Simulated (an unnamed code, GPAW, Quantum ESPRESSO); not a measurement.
# Bands by layer and vacuum level of monolayer T-MnS2, part 8 of 8

How far below the vacuum do the levels of monolayer T-MnS2 lie, and where along the normal do they sit?

unnamed code, Quantum ESPRESSO 7.5 and GPAW 26.7.0; DFT, LDA, plane-wave PAW, default files, scalar-relativistic (the session's first sound run).

So far, gap on the k-mesh (eV): step 9 (GPAW, plane waves) 0.0540.

## 10. GPAW with atomic orbitals (continued)

Level of this step: DFT, LDA, PAW datasets of GPAW, numerical atomic orbitals (LCAO), scalar-relativistic (GPAW).

Peaks of A(k,E) at the labelled points: for each region the eleven nearest the zero at most, each over 6 % of that point's highest, and the highest may be left out; weight and spread sum the levels within three half widths or 0.3 eV, so near peaks share levels. Peaks of the spectral function, the first 40 of 94 rows:

```
point  weight on  E (eV)  A (1/eV)  weight near the peak  rms spread of levels (eV)
    K      total   -4.76      7.99                     3                       0.07
    K      total   -4.62     13.15                     3                       0.07
    K      total    -3.1     13.75                     4                      0.122
    K      total      -3     8.724                     4                      0.122
    K      total   -2.82     7.187                     4                      0.122
    K      total   -2.24      18.7                     3                          0
    K      total   -1.22     12.79                     2                      0.001
    K      total    0.42     6.503                     1                          0
    K      total     1.1     13.86                     4                      0.082
    K      total    1.26     13.87                     4                      0.082
    K      total     2.5     12.64                     2                          0
    K        top   -4.76     2.396                 0.889                       0.07
    K        top   -4.62     3.859                 0.889                       0.07
    K        top    -3.1      3.92                 1.334                      0.124
    K        top   -2.98     3.138                 1.334                      0.124
    K        top   -2.82     2.755                 1.334                      0.124
    K        top   -2.24     4.318                  0.69                          0
    K        top   -1.22     2.781                 0.434                      0.001
    K        top    0.42     0.705                 0.106                          0
    K        top     1.1     2.045                  0.91                      0.074
    K        top    1.26      4.27                  0.91                      0.074
    K        top     2.5     3.703                 0.586                          0
    K     middle   -5.14     4.837                 0.826                      0.017
    K     middle   -4.76     1.872                 0.744                      0.068
    K     middle   -4.62     3.379                 0.744                      0.068
    K     middle    -3.1     4.901                 0.926                      0.087
    K     middle   -2.82     0.735                 0.926                      0.087
    K     middle   -2.24     7.876                 1.269                          0
    K     middle   -1.22     5.805                 0.909                      0.001
    K     middle    0.42     3.939                  0.61                          0
    K     middle     1.1     8.094                 1.693                      0.073
    K     middle    1.26     3.617                 1.693                      0.073
    K     middle     2.5     3.657                 0.578                          0
    Γ      total   -4.64     7.079                     3                      0.101
    Γ      total   -4.44     12.76                     3                      0.101
    Γ      total    -3.3     12.82                     2                          0
    Γ      total    -2.5     12.76                     2                      0.001
    Γ      total   -1.22     6.867                     3                      0.113
    Γ      total   -0.98     11.63                     3                      0.113
    Γ      total   -0.02     25.28                     6                      0.052
```

From the valence-band maximum. Table of planar mean, electrostatic potential by z:

z (Å), planar mean, electrostatic potential (eV) and a bar from the least value:
```
        0        6.1 ##############################
        1        6.1 ##############################
        2        6.1 ##############################
        3        6.1 ##############################
        4        6.1 ##############################
        5        6.1 ##############################
        6        5.8 ##############################
        7       -1.6 ####################
        8       -8.5 ###########
        9      -10.3 ########
       10      -16.4 
       11        3.7 ###########################
       12        6.0 ##############################
       13        6.1 ##############################
       14        6.1 ##############################
       15        6.1 ##############################
       16        6.1 ##############################
       17        6.1 ##############################
```

The DOS has structure finer than the step of the table below, so its rows give means over 1 eV, whole bins alone (the curve runs from -15.7 to 7.94 eV). Peaks (eV: height): -12.1: 5.67, -4.6: 3.76, -4.1: 3.81, -3.0: 4.19, -2.0: 4.54, 1.1: 4.91, 7.4: 2.99.

Table of DOS by E, zero at the valence-band maximum; means over each step:

| E (eV) | DOS (states/eV/cell) |
| --- | --- |
| -15 | 0.00402 |
| -14 | 0.504 |
| -13 | 0.929 |
| -12 | 2.56 |
| -11 | 8.0e-5 |
| -10 | 0 |
| -9 | 0 |
| -8 | 0 |
| -7 | 1.8e-4 |
| -6 | 0.544 |
| -5 | 2.41 |
| -4 | 2.90 |
| -3 | 3.13 |
| -2 | 3.03 |
| -1 | 2.43 |
| 0 | 1.36 |
| 1 | 2.97 |
| 2 | 1.71 |
| 3 | 1.50 |
| 4 | 0.00885 |
| 5 | 0 |
| 6 | 0.262 |
| 7 | 1.65 |

Levels are drawn here with a half width of 0.05 eV, so heights of A(k,E) don't compare between steps with other widths.

## 11. The programs side by side

Same cell, functional and SCF mesh; potentials, basis and cutoffs are each program's own. Levels count from each run's own zero. The LCAO run uses a double-zeta polarised basis, which isn't converged: its levels can miss those of plane waves by tenths of an eV or more, filled ones included.

```
                             quantity  unnamed    QE   GPAW  GPAW LCAO
ionisation potential, upper face (eV)       -      -   6.09       6.07
                      level at K (eV)   -1.20  -1.19  -1.16      -1.21
                      level at K (eV)    0.40   0.39   0.42       0.42
                      level at K (eV)    1.10   1.09   1.13       1.10
                      level at K (eV)    1.22   1.20   1.29       1.26
                      level at Γ (eV)   -0.05  -0.05  -0.04      -0.04
                      level at Γ (eV)   -0.01  -0.01   0.00       0.00
                      level at Γ (eV)    0.09   0.08   0.10       0.09
                      level at Γ (eV)    0.96   0.95   0.99       1.04
                      level at M (eV)   -1.60  -1.59  -1.56      -1.61
                      level at M (eV)    0.03   0.03   0.05       0.13
                      level at M (eV)    0.72   0.71   0.74       0.70
                      level at M (eV)    0.94   0.94   0.97       0.94
```

## 12. Results

| Item | Value |
| --- | --- |
| work function | 6.07 eV |

**Reading.** The Fermi level of monolayer T-MnS2 lies 6.07 eV below the vacuum. At 21.2 eV the valence spectrum has its highest listed peaks within 10.7 eV at 0.6 eV (S 3p), 1.9 eV (S 3p), 3.0 eV (S 3p), 4.1 eV (S 3p) and 4.5 eV (S 3p). At 1486.7 eV the valence spectrum has its highest listed peaks within 13 eV at 1.9 eV (mixed, Mn 3d leading), 3.0 eV (S 3p), 4.0 eV (mixed, S 3p leading), 4.5 eV (S 3p) and 12.1 eV (S 3s). The shell named is the one with most of the intensity, cross sections included, not always the one with most states there. In the main run, from 1486.7 eV towards hard X-rays the S 3s share grows by 27 points, as its cross section falls more slowly with photon energy than those of the shells it gains on. Over the 12 levels in this table, those of QE differ from the unnamed code's by 0.008 eV on average and 0.021 eV at most, matching each to the nearest level within 0.3 eV. Over the 12 levels in this table, those of GPAW differ from the unnamed code's by 0.028 eV on average and 0.068 eV at most, matching each to the nearest level within 0.3 eV. Over the 12 levels in this table, those of GPAW LCAO differ from the unnamed code's by 0.026 eV on average and 0.098 eV at most, matching each to the nearest level within 0.3 eV. The state is magnetic, reached from one typed start. The structure comes from a computed Materials Project entry, not from a measurement. The in-plane lattice is the parent's, not this functional's own. Small or evenly spaced maxima in the DOS and spectra can be ripples of the k-mesh. The metal moments are parallel here, while many such compounds order antiferromagnetically, which changes gaps and band edges.

Measured cost of this study's runs, whether or not they are used above (MnS2, 3 atoms), on shared hosts:

| program | run | level | k-mesh | cutoff | hardware | wall time |
| --- | --- | --- | --- | --- | --- | --- |
| unnamed code | SCF, states at listed k-points, fields at the nuclei and DOS | LDA, spin-polarised | 12×12×1 | 420 eV | 8 threads of Arm Neoverse N1 | 8.8 s |

Each time is that of one step. Some steps read the files of earlier runs, which need not all be listed here.

[Logs are printed without paths, hosts, clocks, repeated set-up lines and the standing remarks that a program may print on its own settings, such as how far it seeks lower states.]

[Hosts, paths, dates, database ids (printed as entryN), source tags and the programs' standing remarks are cut or masked in the printed files.]

[Maps of the electrostatic potential energy from the unnamed code leave out the sawtooth potential of an applied field or a dipole correction, so their vacuum need not be flat; work functions include it.]
